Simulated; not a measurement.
# Cu2SO4 (layers cut from the bulk crystal): converging the G0W0 gap

Wanted: a G0W0 gap for Cu2SO4 (layers cut from the bulk crystal) that is converged in bands and cutoff, or an estimate of the limit.

Program: an electronic-structure code. Level of theory: G0W0 on PBE, plane waves, PAW. Results are calculated unless marked as measured.

In doubt: one-shot GW on d or f shells is unsure (steps 2, 3), so the values of those runs are not to be relied on.

## 1. Starting point

The cell holds 7 atoms: 4 O, 2 Cu and 1 S. Its edges and angles: a = 5.799 Å, b = 4.504 Å, c = 26.800 Å, α = 90.0°, β = 90.0°, γ = 112.8°. It derives from Cu2SO4. Vacuum lies along c.

The structure was relaxed with PBE-D3(BJ). The runs that relaxed it are not among those shown. The default PAW set here is soft_2. Its files were made with PBE. The Coulomb interaction is cut off across the vacuum.

## 2. 183 empty bands, screening to 25 eV

Now the one-shot GW correction: screening in the RPA, then the self-energy of the levels asked for.

Contents of input.yaml:

```yaml
crystal:
  lattice:
    - [5.799407734, 0.0114263167, 0.0]
    - [-1.7570961877, 4.1469332413, 0.0]
    - [0.0, 0.0, 26.8]
  atoms:
    - { symbol: O, position: [0.7236074709, 0.551295545, 0.4664803265] }
    - { symbol: O, position: [0.0400105291, 0.330513455, 0.4664803265] }
    - { symbol: Cu, position: [0.381809, 0.4409045, 0.4728832445] }
    - { symbol: S, position: [0.881809, 0.4409045, 0.4999999081] }
    - { symbol: Cu, position: [0.381809, 0.9409045, 0.5271190773] }
    - { symbol: O, position: [0.0400086704, 0.7095060197, 0.5335196735] }
    - { symbol: O, position: [0.7236093296, 0.1723029803, 0.5335196735] }
  periodic: [true, true, false]
kpoints:
  mp_grid: { grid: [2, 4, 1] }
hamiltonian:
  xc: pbe
scf:
  occupations: { method: fixed }
gw:
  n_empty_bands: 183
  ecut_chi: 25
  qp_bands: [v2, c2]
  qp_kpoints: band_edges
  screening: { model: contour_deformation }
```

Launch:

```sh
$ dft run input.yaml --threads 4 --pin off --max-ram 17510MiB --backend cpu --events-out ev --progress --plain --runs-dir out
```

Numbers of over 12 decimals in the logs are rounded to 6 here.

Log:

```text
Warning: 2 symmetry operations that the atoms keep within the bar at which the run's group was sought (crystal.symmetry.tolerance 1.0e-5, or twice it) were not taken beside the 2 unitary ones that the detection took (of a slab, those that keep its plane). If the more symmetric cell is meant, write the vectors of crystal.lattice to more decimals, or, with the positions in fractional coordinates, give it by lengths and [...]
Engine: dft, aarch64-unknown-linux-gnu
Pseudopotentials: kind: paw
Pseudopotential: O, paw, valence charge 6, recommended cutoff 420 eV (normal), O.paw
Pseudopotential: Cu, paw, valence charge 19, recommended cutoff 420 eV (normal), Cu.paw
Pseudopotential: S, paw, valence charge 6, recommended cutoff 420 eV (normal), S.paw
Functional definition: PBE
  parameter kappa = 0.804
  parameter beta = 0.066725
  exchange = pbe_x(kappa = kappa, mu = beta*pi^2/3)
  correlation = pbe_c(beta = beta)
Crystal: 7 atoms, lattice volume = 645.072 Å³
Basis set: ecut = 420 eV, 12667 PW (Γ)
Bands: 41, of which v1, the nominal top of the filled ones, is band 34 counted from 1 (33 counted from 0)
Symmetry: 2 space group operations
Space group: P2 (ITA 3), of the structure as read, at distance tolerance 8.6e-5 Å
k-points: 6 of 8
Non-local potential: O, projectors of the file, l = 0: 2, l = 1: 2, l = 2: 1
Non-local potential: Cu, projectors of the file, l = 0: 3, l = 1: 2, l = 2: 3, l = 3: 1
Non-local potential: S, projectors of the file, l = 0: 2, l = 1: 2, l = 2: 2
PAW form: soft (Blöchl's): semilocal exchange-correlation on the pseudo side does not see the compensation charge
PAW one-centre angular grid: O, 110 points (default); XC on 64 Gauss nodes
PAW one-centre angular grid: Cu, 590 points (default); XC on 64 Gauss nodes
PAW one-centre angular grid: S, 110 points (default); XC on 64 Gauss nodes
Initial density: superposition of atomic densities (neutral atoms: chi_scale 0, normalization atom), corrected by the library's trained network
Initial wavefunctions: pseudopotential atomic-orbital guess
Functional: x = pbe(κ = 0.804, μ = 0.219515), c = pbe(β = 0.066725)
SCF iter   1: F=—  HF=-16418.084876 eV  |F-HF|=—  |Δ(HF+E_count)|=         —  Δρ=3.64e-3  dr2=6.37e-2  ethr=1.77e-3  ⟨swp⟩=6.8  Hψ=1197  notcnv=0  defer=29
preconditioner: auto → Resta (q_TF=auto, 1.875 Å⁻¹)  ε∞=1.8  [insulator: Δε(μ)=2.183 eV  Ē_g=11.753 eV  n_scr=76 (ndim 8)  ℏωp=10.5 eV  f_vac=0.825  ε∞_Penn≈1.8  vacuum switching on, ρ_ref=1.0e-2 e/Å³]
SCF iter   2: F=—  HF=-16418.090038 eV  |F-HF|=—  |Δ(HF+E_count)|=   5.16e-3  Δρ=4.67e-3  dr2=7.86e-2  ethr=9.36e-5  ⟨swp⟩=4.7  Hψ=633  notcnv=0  defer=30
SCF iter   3: F=—  HF=-16418.073335 eV  |F-HF|=—  |Δ(HF+E_count)|=   1.67e-2  Δρ=7.70e-4  dr2=2.56e-3  ethr=9.36e-5  ⟨swp⟩=3.5  Hψ=453  notcnv=0  defer=30
SCF iter   4: F=—  HF=-16418.075763 eV  |F-HF|=—  |Δ(HF+E_count)|=   2.43e-3  Δρ=1.87e-4  dr2=1.24e-4  ethr=3.76e-6  ⟨swp⟩=3.7  Hψ=457  notcnv=0  defer=30
SCF iter   5: F=—  HF=-16418.075964 eV  |F-HF|=—  |Δ(HF+E_count)|=   2.00e-4  Δρ=7.88e-5  dr2=2.53e-5  ethr=1.83e-7  ⟨swp⟩=3.0  Hψ=467  notcnv=0  defer=30
SCF iter   6: F=—  HF=-16418.075988 eV  |F-HF|=—  |Δ(HF+E_count)|=   2.43e-5  Δρ=6.21e-5  dr2=1.84e-5  ethr=3.72e-8  ⟨swp⟩=2.3  Hψ=406  notcnv=0  defer=30
SCF iter   7: F=—  HF=-16418.075988 eV  |F-HF|=—  |Δ(HF+E_count)|=   2.01e-7  Δρ=5.66e-5  dr2=1.49e-5  ethr=2.71e-8  ⟨swp⟩=3.3  Hψ=506  notcnv=0  defer=30
SCF iter   8: F=—  HF=-16418.075986 eV  |F-HF|=—  |Δ(HF+E_count)|=   2.25e-6  Δρ=1.07e-5  dr2=5.27e-7  ethr=2.19e-8  ⟨swp⟩=2.2  Hψ=284  notcnv=0  defer=30
SCF iter   9: F=-16418.075986 eV  HF=-16418.075986 eV  |F-HF|=3.68e-8  |Δ(HF+E_count)|=   1.24e-8  Δρ=2.29e-6  dr2=2.61e-8  ethr=1.47e-10  ⟨swp⟩=25.2  Hψ=1465  notcnv=0
SCF 1 converged in 9 iterations: F = -16418.075986 eV  dr2 = 2.61e-8
  greatest PAW one-centre occupation: 1.000 electrons in one spin orbital (limit 2), on the Cu atom at site 4 (counted from 0), in its partial waves of l = 0
NSCF: frozen V_eff on 6 k-points
G₀W₀ screening: q 1/6
[... further progress lines ...]
NSCF: frozen V_eff on 1 k-points
SCF converged after 9 iterations
Free energy (F): -16418.075986 eV
Harris-Foulkes:  -16418.075986 eV  (|F-HF|=3.68e-8)
Internal energy: -16418.075986 eV  (E = F + TS)
E sigma→0 (E₀):  -16418.075986 eV
Fermi energy:    -5.420814 eV
--- Per-component energies (eV) ---
  E_band       = -1981.337259
  E_kinetic    = 1419.477392
  E_local      = -112698.860033  (includes V_loc(G=0)·N_el)
  E_nonlocal   = 1017.338190
  E_hartree    = 55025.384625
  E_xc         = -566.201428
  E_vxc        = -688.411275  (∫ρ·V_xc dr)
  E_paw        = -4575.445982  (= ΣΔE_a)
  E_vpaw       = -1081.655557  (= ΣTr[D̂ρ^β])
  E_aug_tail   = 0.010263  (compensation charges beyond the density's cutoff)
  E_ewald      = 43960.220988
  E_smearing   = -0.000000  (= −TS)
  E_closure    = 0.000000  (closes the sum)
  Σ components = -16418.075986   (vs F -16418.075986, Δ=0.00e0)
--- Band table (eV; the first three rows and the last of 6) ---
  k-point 0: bands = [... 30 lower, -6.5248, -6.4393, -6.4281, -5.7027, -3.3214, -1.6417 (-1.6417°), -0.5352 (-0.5364°), -0.1455 (-0.1455°), ... 3 higher]
  k-point 1: bands = [... 30 lower, -6.4930, -6.4176, -6.2422, -5.7159, -2.9036, -1.5452, -1.0932 (-1.0932°), -0.3046 (-0.3047°), ... 3 higher]
  k-point 2: bands = [... 30 lower, -6.4227, -6.2391, -6.0576, -6.0185, -2.6387, -2.0912, -0.6022, -0.3608, ... 3 higher]
  k-point 5: bands = [... 30 lower, -6.4222, -6.2398, -6.0577, -6.0182, -2.6389, -2.0907, -0.6022, -0.3608, ... 3 higher]
  ° read free of the cell's end (the report's vacuum.weakly_bound_levels)
  °? not known for the slab's own: over its row's bound_up_to_ev there, or no deeper under its free states than its continued_xc_part_ev in size
--- G₀W₀: contour deformation, 6 samples at zero and on the imaginary axis and 1 off it, 8 q-points, 183 empty bands' worth ---
  eigenvalues of the whole cell's RPA ε∞ on this k-mesh (on a slab, of 1 + 4πα/V) = 1.1002, 1.3934, 1.4169; static W/v taken at q = 0 is 0.803457
  gw.qp_kpoints: band_edges: 6 of 6 stored k-points solved, in 1 pass; an edge of the gap read off the rows below is read off those points alone
  `?` marks the rows in doubt; gw_qp.tsv's column doubts and the gw_qp event give each row's grounds
    ik  band        ε_KS         Σx   Σc(E_QP)       V_xc       Z   E_QP_lin       E_QP  E_QP is
     0    33     -6.4281   -45.6822     6.9548   -36.3239  0.6848    -9.3387    -8.8316  root ?
     0    34     -5.7027   -40.0792     4.8821   -33.2437  0.7271    -7.8831    -7.6560  root ?
     0    35     -3.3214   -18.5442    -2.5076   -22.4301  0.7914    -1.8983    -1.9431  root
     0    36     -1.6417    -6.3811    -2.3411    -9.8849  0.8318    -0.4457    -0.4790  root
     1    33     -6.2422   -44.1900     6.7859   -34.9445  0.6990    -9.1998    -8.7017  root ?
     1    34     -5.7159   -40.1996     4.8869   -33.3680  0.7276    -7.8828    -7.6606  root ?
     1    35     -2.9036   -17.3262    -2.6470   -21.3970  0.7869    -1.4181    -1.4798  root
     1    36     -1.5452    -5.9647    -2.5822    -9.7763  0.8141    -0.2757    -0.3158  root
     2    33     -6.0576   -41.0028     5.6008   -33.2227  0.7136    -8.5342    -8.2369  root ?
     2    34     -6.0185   -41.2922     5.6136   -33.4475  0.7172    -8.5494    -8.2495  root ?
     2    35     -2.6387   -12.4462    -2.8199   -16.7159  0.7939    -1.1257    -1.1888  root
     2    36     -2.0912   -12.4232    -2.7634   -16.5886  0.7871    -0.6209    -0.6892  root
     3    33     -6.3138   -45.2269     6.9972   -35.7507  0.6920    -9.3074    -8.7929  root ?
     3    34     -5.4208   -38.6991     4.4096   -32.4195  0.7406    -7.4430    -7.2908  root ?
     3    35     -2.1541   -18.8401    -2.9449   -23.2933  0.7660    -0.5543    -0.6458  root
     3    36     -1.5287    -6.7712    -2.6299   -10.6529  0.8178    -0.2377    -0.2770  root
     4    33     -6.2194   -44.0167     6.7211   -34.8422  0.7006    -9.1599    -8.6728  root ?
     4    34     -5.6287   -39.8405     4.7542   -33.1548  0.7310    -7.7604    -7.5602  root ?
     4    35     -2.4899   -17.0312    -2.7880   -21.3190  0.7809    -0.9184    -0.9900  root
     4    36     -1.6188    -5.4423    -2.5568    -9.2059  0.8208    -0.3750    -0.4120  root
     5    33     -6.0577   -41.0071     5.6028   -33.2239  0.7138    -8.5360    -8.2382  root ?
     5    34     -6.0182   -41.2974     5.6280   -33.4419  0.7164    -8.5493    -8.2456  root ?
     5    35     -2.6389   -12.4471    -2.8138   -16.7143  0.7954    -1.1239    -1.1855  root
     5    36     -2.0907   -12.4228    -2.7566   -16.5903  0.7878    -0.6124    -0.6798  root
```

Wall time 52 s (4 threads of Arm Neoverse V1, shared host); peak memory 2.8 GiB.

Reading the cycles: dr2 is the Hartree energy of the density residual (eV), the measure of convergence; HF is the Harris–Foulkes estimate of the energy, which meets the free energy F at convergence.

Numbers from this step:

```yaml
bands_summed: 217
plane_waves_in_the_screening_matrix: 189
q_points_in_the_mesh: 8
g0w0_gap_on_the_mesh: 5.348 eV
k_of_the_valence_top: -0.5, 0, 0
k_of_the_conduction_bottom: 0, 0, 0
starting_gap_on_the_mesh: 2.099 eV
z_at_the_valence_top: 0.7406
z_at_the_conduction_bottom: 0.7914
least_direct_g0w0_gap_on_the_computed_points: 5.713 eV
```

The gap on the mesh goes from 2.10 eV to 5.35 eV, a correction of +3.25 eV. The program marks an edge row as in doubt. Between the two edge states, bare exchange in place of the xc potential would open the gap by 10.17 eV, and correlation takes back 6.92 eV.

## 3. 442 empty bands, screening to 45 eV

Another rung: the empty bands reach about as high as the screening cutoff, so the two stay in balance.

input.yaml, as its differences from that of step 2:

```diff
@@ -20,5 +20,6 @@
   occupations: { method: fixed }
+  convergence: { dr2_threshold: 1.0e-10 }
 gw:
-  n_empty_bands: 183
-  ecut_chi: 25
+  n_empty_bands: 442
+  ecut_chi: 45.0
   qp_bands: [v2, c2]
```

Log:

```text
[...]
Crystal: 7 atoms, lattice volume = 645.072 Å³
Basis set: ecut = 420 eV, 12667 PW (Γ)
Bands: 41, of which v1, the nominal top of the filled ones, is band 34 counted from 1 (33 counted from 0)
Symmetry: 2 space group operations
[...]
k-points: 6 of 8
[...]
SCF iter   1: F=—  HF=-16418.084876 eV  |F-HF|=—  |Δ(HF+E_count)|=         —  Δρ=3.64e-3  dr2=6.37e-2  ethr=1.77e-3  ⟨swp⟩=6.8  Hψ=1197  notcnv=0  defer=29
[...]
SCF iter  13: F=-16418.075986 eV  HF=-16418.075986 eV  |F-HF|=6.55e-11  |Δ(HF+E_count)|=  2.44e-10  Δρ=5.50e-8  dr2=1.18e-11  ethr=1.00e-12  ⟨swp⟩=24.8  Hψ=1427  notcnv=0
SCF 1 converged in 13 iterations: F = -16418.075986 eV  dr2 = 1.18e-11
[...]
NSCF: frozen V_eff on 6 k-points
G₀W₀ screening: q 1/6
[... further progress lines ...]
[...]
SCF converged after 13 iterations
Free energy (F): -16418.075986 eV
[...]
Internal energy: -16418.075986 eV  (E = F + TS)
E sigma→0 (E₀):  -16418.075986 eV
Fermi energy:    -5.420818 eV
[...]
--- Band table (eV; the first three rows and the last of 6) ---
  k-point 0: bands = [... 30 lower, -6.5248, -6.4393, -6.4281, -5.7027, -3.3214, -1.6418 (-1.6417°), -0.5357 (-0.5370°), -0.1455 (-0.1455°), ... 3 higher]
  k-point 1: bands = [... 30 lower, -6.4930, -6.4177, -6.2422, -5.7159, -2.9036, -1.5452, -1.0933 (-1.0933°), -0.3048 (-0.3049°), ... 3 higher]
  k-point 2: bands = [... 30 lower, -6.4227, -6.2392, -6.0576, -6.0185, -2.6387, -2.0912, -0.6023, -0.3608, ... 3 higher]
  k-point 5: bands = [... 30 lower, -6.4222, -6.2398, -6.0577, -6.0182, -2.6389, -2.0908, -0.6023, -0.3608, ... 3 higher]
  ° read free of the cell's end (the report's vacuum.weakly_bound_levels)
[...]
0    33     -6.4281   -45.6822     7.6149   -36.3239  0.6631    -8.3975    -8.1715  root ?
     0    34     -5.7027   -40.0791     5.3658   -33.2437  0.7075    -7.2655    -7.1723  root
     0    35     -3.3214   -18.5441    -2.4203   -22.4301  0.7811    -1.8063    -1.8558  root
     0    36     -1.6418    -6.3805    -2.3523    -9.8841  0.8300    -0.4598    -0.4905  root
     1    33     -6.2422   -44.1899     7.4363   -34.9445  0.6778    -8.2677    -8.0513  root ?
     1    34     -5.7159   -40.1995     5.3699   -33.3680  0.7080    -7.2697    -7.1776  root
     1    35     -2.9036   -17.3262    -2.5863   -21.3970  0.7778    -1.3520    -1.4191  root
     1    36     -1.5452    -5.9645    -2.6976    -9.7761  0.8130    -0.4003    -0.4313  root
     2    33     -6.0576   -41.0028     6.1499   -33.2227  0.6951    -7.8365    -7.6878  root ?
     2    34     -6.0185   -41.2919     6.1881   -33.4473  0.6979    -7.8185    -7.6750  root ?
     2    35     -2.6387   -12.4462    -2.8698   -16.7160  0.7887    -1.1817    -1.2387  root
     2    36     -2.0912   -12.4232    -2.7845   -16.5886  0.7817    -0.6482    -0.7103  root
     3    33     -6.3138   -45.2269     7.6602   -35.7507  0.6711    -8.3661    -8.1298  root ?
[...]
4    33     -6.2194   -44.0167     7.3636   -34.8422  0.6798    -8.2424    -8.0303  root ?
[...]
4    35     -2.4899   -17.0312    -2.7543   -21.3190  0.7722    -0.8842    -0.9563  root
     4    36     -1.6189    -5.4422    -2.6672    -9.2059  0.8200    -0.4923    -0.5224  root
     5    33     -6.0577   -41.0067     6.1543   -33.2236  0.6952    -7.8379    -7.6866  root ?
     5    34     -6.0182   -41.2974     6.1995   -33.4420  0.6973    -7.8199    -7.6741  root ?
     5    35     -2.6389   -12.4471    -2.8647   -16.7144  0.7901    -1.1803    -1.2364  root
     5    36     -2.0908   -12.4228    -2.7784   -16.5903  0.7824    -0.6404    -0.7017  root
```

Run time: 2.9 min. Hardware: 4 threads; peak memory 6.5 GiB.

Numbers from this step:

- bands summed: 476
- plane waves in the screening matrix: 447
- q-points in the mesh: 8
- G0W0 gap on the mesh: 4.964 eV
- k of the valence top: -0.5, 0, 0
- k of the conduction bottom: 0, 0, 0
- starting gap on the mesh: 2.099 eV
- Z at the valence top: 0.7213
- Z at the conduction bottom: 0.7811
- least direct G0W0 gap on the computed points: 5.316 eV

Against the run with 2×4×1 mesh, 183 empty bands, screening to 25 eV, the gap moves by −0.38 eV.

## 4. The runs together

Times are wall times on 4 threads of Arm Neoverse V1, shared host, good to a factor of about two.

```csv
mesh,files,frequency,bands summed,cutoff (eV),start (eV),G0W0 (eV),time,host memory (GiB)
2×4×1,default PAW,contour deformation,217,25,2.099,5.348,52 s,2.8
2×4×1,default PAW,contour deformation,476,45,2.099,4.964,2.9 min,6.5
```

The parts of the quasiparticle energy at the two band edges (eV; QP = start + Σx + Σc − Vxc):

```csv
run,edge,start,Σx,Σc,Vxc,Z,QP
217 bands,valence top,-5.42,-38.70,4.41,-32.42,0.74,-7.29
217 bands,conduction bottom,-3.32,-18.54,-2.51,-22.43,0.79,-1.94
476 bands,valence top,-5.42,-38.70,4.88,-32.42,0.72,-6.82
476 bands,conduction bottom,-3.32,-18.54,-2.42,-22.43,0.78,-1.86
```

## 5. Results

* 217 bands, 25 eV: 5.348 eV
* 476 bands, 45 eV: 4.964 eV
* mesh and start: 2×4×1, PBE

What this shows: From 217 to 476 bands the gap moves by −0.38 eV while the time grows 3.4-fold. Σc changes by +0.47 eV at the valence top and +0.09 eV at the conduction bottom, so the valence edge carries most of the change. Mesh or cutoff lie under what a gap needs, so these runs test behaviour and cost; their gaps are not to be quoted. The mesh in the plane is coarse for a sheet; gap and any exciton binding can still move on denser ones. A d shell, filled or nearly so, lies near the gap. One-shot GW converges very slowly in bands there, not always from below, and on a semilocal start the gap tends to come out low; starts rich in exact exchange can overshoot instead.

[Paths, hosts, dates, memory and timing lines, banners, echoed tables and standing remarks are left out of the program output.]

[Logs are printed without paths, hosts, clocks, repeated set-up lines and the standing remarks that a program may print on its own settings, such as how far it seeks lower states.]

[Runs of the session that timed out or met a known fault of the program may be left out.]

[Cells called generated may have been cut or substituted from an entry of the Crystallography Open Database or the Materials Project.]

[Hosts, paths, dates, database ids (printed as entryN), source tags and the programs' standing remarks are cut or masked in the printed files.]
